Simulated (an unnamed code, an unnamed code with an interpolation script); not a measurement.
An input for the unnamed code (Cs2GeF6 (Fm-3m)):

```yaml
crystal:
  lattice:
    - [0.0, 4.495, 4.495]
    - [4.495, 0.0, 4.495]
    - [4.495, 4.495, 0.0]
  atoms:
    - { symbol: Cs, position: [0.25, 0.25, 0.25] }
    - { symbol: Cs, position: [0.75, 0.75, 0.75] }
    - { symbol: Ge, position: [0.0, 0.0, 0.0] }
    - { symbol: F, position: [0.8, 0.2, 0.2] }
    - { symbol: F, position: [0.2, 0.8, 0.2] }
    - { symbol: F, position: [0.2, 0.8, 0.8] }
    - { symbol: F, position: [0.8, 0.2, 0.8] }
    - { symbol: F, position: [0.2, 0.2, 0.8] }
    - { symbol: F, position: [0.8, 0.8, 0.2] }
kpoints:
  mp_grid: { grid: [4, 4, 4] }
hamiltonian:
  xc: lda
  pseudopotentials: { kind: paw, paw: { folder: soft_1 }, xc_functional: pbe }
scf:
  occupations: { method: fixed }
gw:
  n_empty_bands: 757
  ecut_chi: 150.0
  qp_bands: [v23, c2]
  screening: { model: godby_needs }
```

The database entry behind the starting cell is an old determination (1927), so it need not match the best structure at ambient conditions.

```sh
dft run input.yaml --threads 2 --pin off --max-ram 92160MiB --backend cuda --events-out ev --progress --plain --runs-dir out --devices 1 --max-vram 13GiB
```

Q: Estimate wall time and host memory on 1 × NVIDIA H100 80GB HBM3 (shared by 6 runs) with 2 threads of AMD EPYC 7R13 (Zen 3), shared host.

It took 3.1 min; on shared hardware allow 93 s to 6.2 min. Peak host memory was 5.7 GiB. The sizes that set the cost: 3527 plane waves a state, 8 irreducible k points, 794 bands summed, 749 plane waves in the screening and 10 SCF cycles.

The screening grows as filled bands × empty bands × pairs of k points, times the square of the screening basis for the matrix.

[Paths, hosts, dates, memory and timing lines, banners, echoed tables and standing remarks are left out of the program output.]

[Logs are printed without paths, hosts, clocks, repeated set-up lines and the standing remarks that a program may print on its own settings, such as how far it seeks lower states.]

[Runs of the session that timed out or met a known fault of the program may be left out.]

[Hosts, paths, dates, database ids (printed as entryN), source tags and the programs' standing remarks are cut or masked in the printed files.]
